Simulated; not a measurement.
# Charge state 0 of N_i (6-fold void) in GaN (P6_3mc)

One charge state (0) of a self-interstitial in GaN (P6_3mc), run in a cell of 72 host atoms with 1 N put in.

Calculated with an electronic-structure code; plane-wave PAW DFT, r2SCAN; relaxation and single points of a defect supercell.

**1. The starting structure**

The cell holds 73 atoms: 36 Ga and 37 N. Cell: a = 9.550 Å, b = 9.550 Å, c = 10.368 Å, α = 90.0°, β = 90.0°, γ = 120.0°. It derives from GaN (space group P6_3mc). Nearest the centre at fractional (0.721, 0.776, 0.344): N73 at 0.00 Å, Ga65 at 1.87 Å, N67 at 1.87 Å, Ga41 at 1.87 Å, N43 at 1.87 Å, N68 at 1.87 Å, Ga66 at 1.87 Å, N35 at 2.91 Å.

As a file:

```xyz
73
Lattice="9.5498 0.0000 0.0000 -4.7749 8.2704 0.0000 0.0000 0.0000 10.3677" Properties=species:S:1:pos:R:3 pbc="T T T"
Ga    1.5916    0.9189    2.5873
Ga    0.0000    1.8379    5.1792
N     1.5916    0.9189    4.5405
N     0.0000    1.8379    1.9486
Ga    1.5916    0.9189    7.7711
Ga    0.0000    1.8379   10.3630
N     1.5916    0.9189    9.7243
N     0.0000    1.8379    7.1324
Ga    0.0000    3.6757    2.5873
Ga   -1.5916    4.5947    5.1792
N     0.0000    3.6757    4.5405
N    -1.5916    4.5947    1.9486
Ga    0.0000    3.6757    7.7711
Ga   -1.5916    4.5947   10.3630
N     0.0000    3.6757    9.7243
N    -1.5916    4.5947    7.1324
Ga   -1.5916    6.4325    2.5873
Ga   -3.1833    7.3515    5.1792
N    -1.5916    6.4325    4.5405
N    -3.1833    7.3515    1.9486
Ga   -1.5916    6.4325    7.7711
Ga   -3.1833    7.3515   10.3630
N    -1.5916    6.4325    9.7243
N    -3.1833    7.3515    7.1324
Ga    4.7749    0.9189    2.5873
Ga    3.1833    1.8379    5.1792
N     4.7749    0.9189    4.5405
N     3.1833    1.8379    1.9486
Ga    4.7749    0.9189    7.7711
Ga    3.1833    1.8379   10.3630
N     4.7749    0.9189    9.7243
N     3.1833    1.8379    7.1324
Ga    3.1833    3.6757    2.5873
Ga    1.5916    4.5947    5.1792
N     3.1833    3.6757    4.5405
N     1.5916    4.5947    1.9486
Ga    3.1833    3.6757    7.7711
Ga    1.5916    4.5947   10.3630
N     3.1833    3.6757    9.7243
N     1.5916    4.5947    7.1324
Ga    1.5916    6.4325    2.5873
Ga    0.0000    7.3515    5.1792
N     1.5916    6.4325    4.5405
N     0.0000    7.3515    1.9486
Ga    1.5916    6.4325    7.7711
Ga    0.0000    7.3515   10.3630
N     1.5916    6.4325    9.7243
N     0.0000    7.3515    7.1324
Ga    7.9582    0.9189    2.5873
Ga    6.3665    1.8379    5.1792
N     7.9582    0.9189    4.5405
N     6.3665    1.8379    1.9486
Ga    7.9582    0.9189    7.7711
Ga    6.3665    1.8379   10.3630
N     7.9582    0.9189    9.7243
N     6.3665    1.8379    7.1324
Ga    6.3665    3.6757    2.5873
Ga    4.7749    4.5947    5.1792
N     6.3665    3.6757    4.5405
N     4.7749    4.5947    1.9486
Ga    6.3665    3.6757    7.7711
Ga    4.7749    4.5947   10.3630
N     6.3665    3.6757    9.7243
N     4.7749    4.5947    7.1324
Ga    4.7749    6.4325    2.5873
Ga    3.1833    7.3515    5.1792
N     4.7749    6.4325    4.5405
N     3.1833    7.3515    1.9486
Ga    4.7749    6.4325    7.7711
Ga    3.1833    7.3515   10.3630
N     4.7749    6.4325    9.7243
N     3.1833    7.3515    7.1324
N     3.1833    6.4138    3.5639
```

The host's dielectric constants go in as inputs: (5.83, 5.83, 6.02) for the electrons alone, (10.10, 10.10, 11.19) with the ions, computed on the host (DFPT, PBEsol, on the r2SCAN cell), and a cell off the functional's own equilibrium shifts the ionic part.

The cell's shortest repeat is 9.5 Å.

The run is spin-polarised, with the moment locked to 1 μB.

**2. Relaxation, r2SCAN**

Random displacements of about 0.05 Å break the site symmetry at the start, so that the relaxation can reach a distorted minimum if there is one. Forces are taken at one point at (¼, ¼, ¼). The electron count is odd, so at least one spin is unpaired; this run locks the moment at 1 μB.

q0_M1.relax/input.yaml reads:

```yaml
crystal:
  lattice:
    - [3.18327254, 0.0, 0.0]
    - [-1.59163627, 2.75679489, 0.0]
    - [0.0, 0.0, 5.18383161]
  atoms:
    - { symbol: Ga, position: [0.66666667, 0.33333333, 0.49910624] }
    - { symbol: Ga, position: [0.33333333, 0.66666667, 0.99910624] }
    - { symbol: "N", position: [0.66666667, 0.33333333, 0.87589376] }
    - { symbol: "N", position: [0.33333333, 0.66666667, 0.37589376] }
  supercell: [3, 3, 2]
  defects:
    - { interstitial: { symbol: "N", position: [0.72109, 0.775513, 0.34375] } }
basis:
  ecutwfc: 500
  xc_grid: 2
hamiltonian:
  xc: r2scan
  pseudopotentials: { kind: paw, paw: { folder: soft_1 } }
kpoints:
  mp_grid: { grid: [1, 1, 1], shift: [0.25, 0.25, 0.25] }
magnetization:
  spin_polarized: true
  initial_magnetization: 1
  spin_locking: { lock_magnetization: hard }
scf:
  occupations: { method: fixed }
  max_iter: 60
output:
  forces: true
  charged_corrections: { epsilon: [5.83, 5.83, 6.02], static_epsilon: [10.1, 10.1, 11.19] }
relax:
  f_tol: 0.02
  max_steps: 80
  random_displacement: { amplitude: 0.05, seed: 4264 }
checkpoint:
  write: "../q0_M1.relax.run"
  compress: false
  write_wavefunctions: true
  write_every: 100000
```

Run with:

```sh
$ dft run input.yaml --threads 6 --pin off --max-ram 37683MiB --backend cuda --events-out ev --progress --plain --runs-dir out
```

Numbers of over 12 decimals in the logs are rounded to 6 here.

The program printed:

```text
[... repeated set-up lines and file paths are left out, and long positions are rounded to six places ...]
Warning: This run holds its total moment fixed (magnetization.spin_locking.lock_magnetization: hard) and mixes its density by anderson or broyden (scf.mixing.algorithm, typed or taken by auto). [...]
Engine: dft, x86_64-unknown-linux-gnu
Pseudopotentials: kind: paw
Pseudopotential: Ga, paw, valence charge 13, recommended cutoff 500 eV (meta_gga), soft_1/Ga.paw
Pseudopotential: N, paw, valence charge 5, recommended cutoff 500 eV (meta_gga), soft_1/N.paw
Functional definition: r2SCAN
  parameter k0 = 0.174
  parameter k1 = 0.065
  parameter a1 = 4.9479
  exchange = r2scan_x(k0 = k0, k1 = k1, a1 = a1)
  correlation = r2scan_c
device memory: the entry about to start is reckoned to put 7.6 GiB on a device that reports 60.2 GiB free
GPU FFT provider: cuFFT
GPU libraries: cuBLAS 13.8.2, cuFFT 12.4.0, cuSOLVER 12.3.4
Crystal: 73 atoms, lattice volume = 818.845 Å³
Basis set: ecut = 500 eV, 20899 PW (Γ), exchange–correlation on 144×144×160 points (8 copies of the dense FFT grid, shifted against one another)
Bands: 400, of which v1, the nominal top of the filled ones, is band 327 counted from 1 (326 counted from 0)
Symmetry: 1 space group operations
k-points: 1
Non-local potential: Ga, projectors of the file, l = 0: 2, l = 1: 2, l = 2: 3, l = 3: 1
Non-local potential: N, projectors of the file, l = 0: 2, l = 1: 2, l = 2: 1
PAW form: soft (Blöchl's): semilocal exchange-correlation on the pseudo side does not see the compensation charge
PAW frozen core: Ga, regenerated for the run's functional (the file was generated under x = pbe(κ = 0.804, μ = 0.219515), c = pbe(β = 0.066725))
PAW frozen core: N, regenerated for the run's functional (the file was generated under x = pbe(κ = 0.804, μ = 0.219515), c = pbe(β = 0.066725))
PAW one-centre angular grid: Ga, 590 points (default); XC on 160 Gauss nodes
PAW one-centre angular grid: N, 302 points (default); XC on 160 Gauss nodes
Initial density: superposition of atomic densities (chi_scale 0.1, normalization cell, long waves kept (reshape's long-wave potential 0.23 eV rms))
Starting moments: Σ|m| = 1 μB on 73 of 73 sites
Initial wavefunctions: pseudopotential atomic-orbital guess
GPU buffer pool allocated for 414720 grid points (all kernels)
GPU transforms: local potential: pruned to the plane-wave sphere, on 72×72×75; band sums: pruned to the plane-wave sphere, on 72×72×80
Functional: x = r2scan, c = r2scan; τ floored in thin density (d = 2e-4 eV/Å³)
SCF iter   1: F=—  HF=-150742.219887 eV  |F-HF|=—  |Δ(HF+E_count)|=         —  Δρ=5.96e-2 (↑5.78e-2 ↓5.96e-2)  dr2=8.99e1  dr2_τ=2.59e0  dr2_m=2.51e-1  M=1.000 μB ∫|m|=1.050 μB  β_m=1.20  ethr=3.10e-3  ⟨swp⟩=4.0  Hψ=2108  notcnv=0  defer=136
preconditioner: auto → Resta (q_TF=auto, 2.627 Å⁻¹)  ε∞=4.4  [insulator: Δε(μ)=0.344 eV  Ē_g=17.864 eV  n_scr=236 (ndim 8)  ℏωp=33.2 eV  f_vac=0.000  ε∞_Penn≈4.4]
spin=Collinear: Resta preconditioning applied to the charge; magnetization (m = ρ↑ − ρ↓) channel mixes plain (no charge-response kernel on spin).
SCF iter   2: F=—  HF=-150727.840049 eV  |F-HF|=—  |Δ(HF+E_count)|=    1.44e1  Δρ=3.76e-2 (↑3.76e-2 ↓3.71e-2)  dr2=3.23e1  dr2_τ=1.35e-1  dr2_m=1.09e-2  M=1.000 μB ∫|m|=1.182 μB  β_m=1.20  ethr=3.10e-3  ⟨swp⟩=2.0  Hψ=1533  notcnv=0  defer=136  κ⁻¹=1.0e0(r=1)
SCF iter   3: F=—  HF=-150725.283936 eV  |F-HF|=—  |Δ(HF+E_count)|=    2.56e0  Δρ=1.75e-2 (↑1.69e-2 ↓1.75e-2)  dr2=5.29e0  dr2_τ=3.12e-2  dr2_m=5.90e-3  M=1.000 μB ∫|m|=1.192 μB  β_m=1.20  ethr=3.10e-3  ⟨swp⟩=2.0  Hψ=1195  notcnv=0  defer=140  κ⁻¹=7.8e-2(r=2)
SCF iter   4: F=—  HF=-150725.277817 eV  |F-HF|=—  |Δ(HF+E_count)|=   6.12e-3  Δρ=9.44e-3 (↑9.44e-3 ↓9.24e-3)  dr2=1.61e0  dr2_τ=1.51e-2  dr2_m=1.24e-3  M=1.000 μB ∫|m|=1.171 μB  β_m=1.20  ethr=8.10e-4  ⟨swp⟩=2.0  Hψ=1209  notcnv=0  defer=140  κ⁻¹=1.1e-2(r=3)
SCF iter   5: F=—  HF=-150725.185922 eV  |F-HF|=—  |Δ(HF+E_count)|=   9.19e-2  Δρ=2.53e-3 (↑2.53e-3 ↓2.34e-3)  dr2=9.88e-2  dr2_τ=9.28e-4  dr2_m=2.20e-3  M=1.000 μB ∫|m|=1.163 μB  β_m=1.20  ethr=2.46e-4  ⟨swp⟩=2.0  Hψ=1325  notcnv=0  defer=143  κ⁻¹=4.6e-4(r=4)
SCF iter   6: F=—  HF=-150725.233733 eV  |F-HF|=—  |Δ(HF+E_count)|=   4.78e-2  Δρ=1.83e-3 (↑1.58e-3 ↓1.83e-3)  dr2=4.35e-2  dr2_τ=2.59e-4  dr2_m=3.96e-4  M=1.000 μB ∫|m|=1.171 μB  β_m=1.20  ethr=1.51e-5  ⟨swp⟩=3.0  Hψ=1327  notcnv=0  defer=143  κ⁻¹=3.7e-4(r=5)
SCF iter   7: F=—  HF=-150725.261965 eV  |F-HF|=—  |Δ(HF+E_count)|=   2.82e-2  Δρ=8.41e-4 (↑8.41e-4 ↓8.24e-4)  dr2=1.16e-2  dr2_τ=7.53e-5  dr2_m=1.40e-4  M=1.000 μB ∫|m|=1.172 μB  β_m=1.20  ethr=6.66e-6  ⟨swp⟩=3.0  Hψ=1327  notcnv=0  defer=143  κ⁻¹=9.4e-5(r=6)
SCF iter   8: F=—  HF=-150725.260019 eV  |F-HF|=—  |Δ(HF+E_count)|=   1.95e-3  Δρ=2.35e-4 (↑2.35e-4 ↓2.28e-4)  dr2=1.09e-3  dr2_τ=1.48e-5  dr2_m=2.79e-5  M=1.000 μB ∫|m|=1.168 μB  β_m=1.20  ethr=1.77e-6  ⟨swp⟩=2.0  Hψ=1427  notcnv=0  defer=143  κ⁻¹=2.6e-5(r=7)
SCF iter   9: F=—  HF=-150725.262392 eV  |F-HF|=—  |Δ(HF+E_count)|=   2.37e-3  Δρ=1.27e-4 (↑1.27e-4 ↓1.17e-4)  dr2=2.00e-4  dr2_τ=2.28e-6  dr2_m=2.84e-6  M=1.000 μB ∫|m|=1.169 μB  β_m=1.20  ethr=1.67e-7  ⟨swp⟩=2.0  Hψ=1389  notcnv=0  defer=132  κ⁻¹=3.6e-6(r=8)
SCF iter  10: F=—  HF=-150725.262706 eV  |F-HF|=—  |Δ(HF+E_count)|=   3.15e-4  Δρ=8.66e-5 (↑8.66e-5 ↓7.70e-5)  dr2=8.48e-5  dr2_τ=9.09e-7  dr2_m=8.25e-7  M=1.000 μB ∫|m|=1.169 μB  β_m=1.20  ethr=3.07e-8  ⟨swp⟩=2.0  Hψ=1321  notcnv=0  defer=132  κ⁻¹=1.5e-6(r=8)
SCF iter  11: F=—  HF=-150725.262927 eV  |F-HF|=—  |Δ(HF+E_count)|=   2.20e-4  Δρ=3.77e-5 (↑3.77e-5 ↓3.63e-5)  dr2=1.91e-5  dr2_τ=1.72e-7  dr2_m=2.25e-7  M=1.000 μB ∫|m|=1.169 μB  β_m=1.20  ethr=1.30e-8  ⟨swp⟩=2.0  Hψ=1321  notcnv=0  defer=132  κ⁻¹=2.0e-6(r=8)
SCF iter  12: F=-150725.262949 eV  HF=-150725.262947 eV  |F-HF|=1.20e-6  |Δ(HF+E_count)|=   2.09e-5  Δρ=2.19e-5 (↑2.09e-5 ↓2.19e-5)  dr2=7.57e-6  dr2_τ=4.72e-8  dr2_m=4.48e-8  M=1.000 μB ∫|m|=1.169 μB  ethr=1.53e-9  ⟨swp⟩=3.0  Hψ=2114  notcnv=0
SCF 1 converged in 12 iterations: F = -150725.262949 eV  dr2 = 7.57e-6
  greatest PAW one-centre occupation: 0.995 electrons in one spin orbital (limit 2), on the Ga atom at site 65 (counted from 0), in its partial waves of l = 2
relax step   1: F+E_penalty+E_count = -150725.26294864 eV  Δ(F+E_penalty+E_count) = +0.000e0 eV  max|allowed force component| = 4.889e0 eV/Å  Δτ_max = 0.0000 Å  (12 SCF iters, dr2 threshold 1.00e-5 eV, accepted)
[... the SCF cycles and remarks between the steps are left out from here to the last step ...]
[...]
SCF iter   3: F=—  HF=-150731.536967 eV  |F-HF|=—  |Δ(HF+E_count)|=   2.04e-3  Δρ=2.31e-4 (↑2.03e-4 ↓2.31e-4)  dr2=5.54e-4  dr2_τ=2.37e-6  dr2_m=7.70e-6  M=1.000 μB ∫|m|=1.153 μB  β_m=1.20  ethr=1.79e-7  ⟨swp⟩=2.0  Hψ=1320  notcnv=0  defer=134  κ⁻¹=8.3e-2(r=2)
SCF iter   4: F=—  HF=-150731.534977 eV  |F-HF|=—  |Δ(HF+E_count)|=   1.99e-3  Δρ=9.83e-5 (↑9.40e-5 ↓9.83e-5)  dr2=1.60e-4  dr2_τ=7.83e-7  dr2_m=2.75e-7  M=1.000 μB ∫|m|=1.153 μB  β_m=1.20  ethr=8.48e-8  ⟨swp⟩=2.0  Hψ=1320  notcnv=0  defer=134  κ⁻¹=1.3e-2(r=3)
SCF iter   5: F=—  HF=-150731.535019 eV  |F-HF|=—  |Δ(HF+E_count)|=   4.14e-5  Δρ=4.23e-5 (↑4.23e-5 ↓3.68e-5)  dr2=3.02e-5  dr2_τ=1.85e-7  dr2_m=4.59e-7  M=1.000 μB ∫|m|=1.153 μB  β_m=1.20  ethr=2.45e-8  ⟨swp⟩=2.0  Hψ=1319  notcnv=0  defer=134  κ⁻¹=2.3e-3(r=4)
SCF iter   6: F=—  HF=-150731.537456 eV  |F-HF|=—  |Δ(HF+E_count)|=   2.44e-3  Δρ=1.69e-5 (↑1.62e-5 ↓1.69e-5)  dr2=6.72e-6  dr2_τ=5.22e-8  dr2_m=1.52e-7  M=1.000 μB ∫|m|=1.153 μB  β_m=1.20  ethr=4.62e-9  ⟨swp⟩=2.0  Hψ=1319  notcnv=0  defer=134  κ⁻¹=1.7e-3(r=5)
SCF iter   7: F=—  HF=-150731.537456 eV  |F-HF|=—  |Δ(HF+E_count)|=   3.28e-7  Δρ=8.09e-6 (↑8.09e-6 ↓6.84e-6)  dr2=1.18e-6  dr2_τ=1.62e-8  dr2_m=5.24e-8  M=1.000 μB ∫|m|=1.153 μB  β_m=1.20  ethr=1.03e-9  ⟨swp⟩=2.0  Hψ=1319  notcnv=0  defer=134  κ⁻¹=1.5e-4(r=6)
SCF iter   8: F=—  HF=-150731.537456 eV  |F-HF|=—  |Δ(HF+E_count)|=   4.08e-7  Δρ=4.66e-6 (↑4.66e-6 ↓4.03e-6)  dr2=3.03e-7  dr2_τ=4.09e-9  dr2_m=4.11e-9  M=1.000 μB ∫|m|=1.153 μB  β_m=1.20  ethr=1.81e-10  ⟨swp⟩=2.0  Hψ=1319  notcnv=0  defer=134  κ⁻¹=6.0e-5(r=7)
SCF iter   9: F=—  HF=-150731.537456 eV  |F-HF|=—  |Δ(HF+E_count)|=   2.24e-7  Δρ=2.85e-6 (↑1.57e-6 ↓2.85e-6)  dr2=6.34e-8  dr2_τ=1.13e-9  dr2_m=6.19e-9  M=1.000 μB ∫|m|=1.153 μB  β_m=1.20  ethr=1.53e-11  ⟨swp⟩=4.0  Hψ=2484  notcnv=0  κ⁻¹=8.4e-6(r=8)
SCF iter  10: F=—  HF=-150731.537457 eV  |F-HF|=—  |Δ(HF+E_count)|=   6.77e-8  Δρ=1.54e-6 (↑8.07e-7 ↓1.54e-6)  dr2=1.90e-8  dr2_τ=2.46e-10  dr2_m=2.48e-9  M=1.000 μB ∫|m|=1.153 μB  β_m=1.20  ethr=9.71e-12  ⟨swp⟩=3.5  Hψ=2115  notcnv=0  κ⁻¹=1.0e-5(r=8)
SCF iter  11: F=-150731.537457 eV  HF=-150731.537457 eV  |F-HF|=5.24e-10  |Δ(HF+E_count)|=   1.98e-8  Δρ=5.11e-7 (↑2.76e-7 ↓5.11e-7)  dr2=3.20e-9  dr2_τ=4.69e-11  dr2_m=3.32e-10  M=1.000 μB ∫|m|=1.153 μB  ethr=2.92e-12  ⟨swp⟩=3.5  Hψ=2115  notcnv=0
SCF 27 converged in 11 iterations: F = -150731.537457 eV  dr2 = 3.20e-9
relax step  27: F+E_penalty+E_count = -150731.53745657 eV  Δ(F+E_penalty+E_count) = -1.270e-4 eV  max|allowed force component| = 9.803e-3 eV/Å  Δτ_max = 0.0046 Å  (11 SCF iters, accepted)
NSCF: frozen V_eff on 1 k-points
the band table was solved once a step of the walk had ended and its energy, with any forces and stress, was formed, with the checks that follow a solve (3684 applications of the Hamiltonian). They found nothing against the state; [...]
iter 1 solved again at ethr=1.00e-12 eV; its pass at ethr=3.10e-3 eV (dr2=3.97e-9 eV) is discarded
SCF iter   1: F=—  HF=-150731.537457 eV  |F-HF|=—  |Δ(HF+E_count)|=         —  Δρ=5.10e-7 (↑2.76e-7 ↓5.10e-7)  dr2=3.18e-9  dr2_τ=4.62e-11  dr2_m=3.30e-10  M=1.000 μB ∫|m|=1.153 μB  β_m=1.20  ethr=1.00e-12  ⟨swp⟩=2.0  Hψ=2871  notcnv=0
SCF iter   2: F=-150731.537457 eV  HF=-150731.537457 eV  |F-HF|=3.49e-10  |Δ(HF+E_count)|=   1.98e-9  Δρ=4.25e-7 (↑2.45e-7 ↓4.25e-7)  dr2=2.31e-9  dr2_τ=1.28e-11  dr2_m=1.05e-10  M=1.000 μB ∫|m|=1.153 μB  ethr=1.00e-12  ⟨swp⟩=2.0  Hψ=1461  notcnv=0
SCF 28 converged in 2 iterations: F = -150731.537457 eV  dr2 = 2.31e-9
NSCF: frozen V_eff on 1 k-points
the band table was solved once a step of the walk had ended and its energy, with any forces and stress, was formed, with the checks that follow a solve (2861 applications of the Hamiltonian). They found nothing against the state; [...]
SCF converged after 2 iterations
Stability not checked: this state was not tested for a lower state beside it, because the mixer in use, unlike msr1, does not test its closes by its own steps (another_mixer; see scf.mixing.algorithm and scf.lower_state_search)
Magnetization: 1.0000 μB (327.0000 up, 326.0000 down)
Absolute magnetization: 1.1566 μB (∫|ρ↑−ρ↓|, with the PAW one-centre terms)
Spin contamination: 0.0065 ħ² per cell (⟨S²⟩ above its minimum at these occupations)
Per-site moments (μB) at R_I (Å): [(1.640575905990364e-5, 0.801055), (0.000960847, 0.790428), (-0.000343628, 0.801744), [... 70 left out ...]
Free energy (F): -150731.537457 eV
Harris-Foulkes:  -150731.537457 eV  (|F-HF|=3.49e-10)
Internal energy: -150731.537457 eV  (E = F + TS)
E sigma→0 (E₀):  -150731.537457 eV
Fermi energy:    10.955911 (↑ 10.716712, ↓ 10.955911) eV
--- Per-component energies (eV) ---
  E_band       = -479.630131
  E_kinetic    = 8804.927933
  E_local      = -51057.527613  (includes V_loc(G=0)·N_el)
  E_nonlocal   = -1871.626729
  E_hartree    = 32398.222075
  E_xc         = -4235.420254
  E_vxc        = -5132.184634  (∫ρ·V_xc dr)
  E_paw        = -77222.893016  (= ΣΔE_a)
  E_vpaw       = -16299.633237  (= ΣTr[D̂ρ^β])
  E_aug_tail   = 0.000911  (compensation charges beyond the density's cutoff)
  E_vtau       = 279.969423  (kinetic-family band-sum trace: ∫τ·v_τ [+ j·A + Jᵃ·Aᵃ] dr)
  E_ewald      = -57522.616515
  E_core_change = -24.604250  (= ΣΔE_core)
  E_smearing   = -0.000000  (= −TS)
  E_closure    = -0.000000  (closes the sum)
  Σ components = -150731.537457   (vs F -150731.537457, Δ=0.00e0)
--- Forces (eV/Å), atoms counted from 1 ---
  atom   1  Ga     0.00255513    -0.00076116    -0.00311982
  atom   2  Ga     0.00290864     0.00295293    -0.00252912
  [... 30 atoms left out ...]
  atom  33  Ga     0.00270287    -0.00388365     0.00392881
  [... 1 atom left out ...]
  atom  35  N      0.00428213    -0.00095599     0.00038672
  [... 5 atoms left out ...]
  atom  41  Ga    -0.00449524     0.00163167     0.00252548
  [... 1 atom left out ...]
  atom  43  N     -0.00629916    -0.00099606     0.00189635
  [... 16 atoms left out ...]
  atom  60  N      0.00284716    -0.00218781    -0.00060801
  [... 4 atoms left out ...]
  atom  65  Ga     0.00254498     0.00121329    -0.00197121
  atom  66  Ga    -0.00038680    -0.00098109    -0.00450852
  atom  67  N     -0.00374694    -0.00280973    -0.00043738
  atom  68  N      0.00324792     0.00582403    -0.00829259
  [... 4 atoms left out ...]
  atom  73  N      0.00712758     0.00411834    -0.00531160
  max |Σ_I F_I| component: 2.07e-3 eV/Å
--- Band table (eV) ---
  k-point 0 ↑: bands = ["-10.3636", "-7.0725", "-6.8844", "-6.8414", [... 392 left out ...] "18.8182", "18.9315", "19.0007", "19.0906"]
  k-point 0 ↓: bands = ["-9.8328", "-7.0656", "-6.8820", "-6.8283", [... 392 left out ...] "18.8481", "18.9641", "19.0346", "19.1083"]
--- Relaxed structure (27 steps of the walk, 22 accepted, 0 SCFs on fresh bases) ---
  F+E_penalty+E_count = -150731.53745657 eV   max|allowed force component| = 9.803e-3 eV/Å
  atoms:
    - { symbol: Ga, position: [0.225367, 0.111518, 0.248943] }
    - { symbol: Ga, position: [0.114552, 0.222972, 0.498897] }
    [... 30 atoms left out ...]
    - { symbol: Ga, position: [0.557790, 0.447340, 0.248626] }
    [... 1 atom left out ...]
    - { symbol: N, position: [0.556238, 0.446262, 0.438009] }
    [... 5 atoms left out ...]
    - { symbol: Ga, position: [0.565492, 0.784407, 0.224599] }
    [... 1 atom left out ...]
    - { symbol: N, position: [0.511085, 0.757483, 0.497020] }
    [... 16 atoms left out ...]
    - { symbol: N, position: [0.780326, 0.555567, 0.187844] }
    [... 4 atoms left out ...]
    - { symbol: Ga, position: [0.893229, 0.778706, 0.246344] }
    - { symbol: Ga, position: [0.809936, 0.900138, 0.498761] }
    - { symbol: N, position: [0.900259, 0.775506, 0.434762] }
    - { symbol: N, position: [0.790680, 0.893859, 0.175519] }
    [... 4 atoms left out ...]
    - { symbol: N, position: [0.620486, 0.805568, 0.399848] }
```

Elapsed: 62 s, on 1 × NVIDIA H100 80GB HBM3 with 6 threads of AMD EPYC 7R13 (Zen 3), shared host; peak memory 2.4 GiB; 1.8 min of CPU time.

The steps of the relaxation (22 of 27):

```tsv
step	energy less that of the first step (eV)	largest force component (eV/Å)
1	0.0000	4.8891
2	-2.5444	2.6195
3	-3.7673	2.0999
5	-4.9153	2.1868
6	-5.6045	1.3774
7	-6.0347	0.6923
8	-6.1489	0.4861
10	-6.2081	0.6801
11	-6.1311	1.5385
12	-6.2508	0.4530
13	-6.2459	0.3832
15	-6.2706	0.0226
16	-6.2709	0.0362
17	-6.2712	0.0437
18	-6.2718	0.0440
20	-6.2499	0.5541
21	-6.2733	0.0377
22	-6.2737	0.0296
23	-6.2733	0.0572
25	-6.2744	0.0234
26	-6.2733	0.0810
27	-6.2745	0.0098
```

Relaxation steps 11, 13, 20, 23, 26 were tried and not accepted.

The atoms that moved most (Å, from the sites as typed, ahead of the random displacement, the mean shift of all atoms taken out):

```tsv
atom	dx	dy	dz	length
N73	-1.104	0.251	0.579	1.271
N43	-0.327	-0.166	0.610	0.711
Ga41	0.064	0.057	-0.262	0.275
Ga66	0.254	0.095	-0.011	0.272
Ga42	-0.210	0.043	0.099	0.236
Ga34	-0.029	-0.187	0.132	0.231
Ga45	0.005	-0.013	-0.178	0.178
N68	0.100	0.043	-0.132	0.171
```

The largest force component ends at 0.0098 eV/Å, within the tolerance of 0.02 eV/Å. The energy fell by 6.27 eV, counted from the randomly displaced start.

Neighbours of N73 at the end:

```tsv
atom	distance (Å)
N43	1.356
Ga66	1.873
Ga41	1.874
Ga34	2.593
Ga42	2.658
N68	2.719
N51	2.847
N67	2.849
```

Among the atoms that came to bonding distance: N43–N73 1.36 Å (from 1.87).

(Continued in part 2 of 2.)

[Logs are printed without paths, hosts, clocks, repeated set-up lines and the standing remarks that a program may print on its own settings, such as how far it seeks lower states.]

[Hosts, paths, dates, database ids (printed as entryN), source tags and the programs' standing remarks are cut or masked in the printed files.]

[A defect's name tells the site on which it was built; relaxed atoms can leave that site.]

[For some hosts the program warned that the k-mesh of the response run may be too coarse for force constants and the static dielectric constant; such warnings are not shown here.]
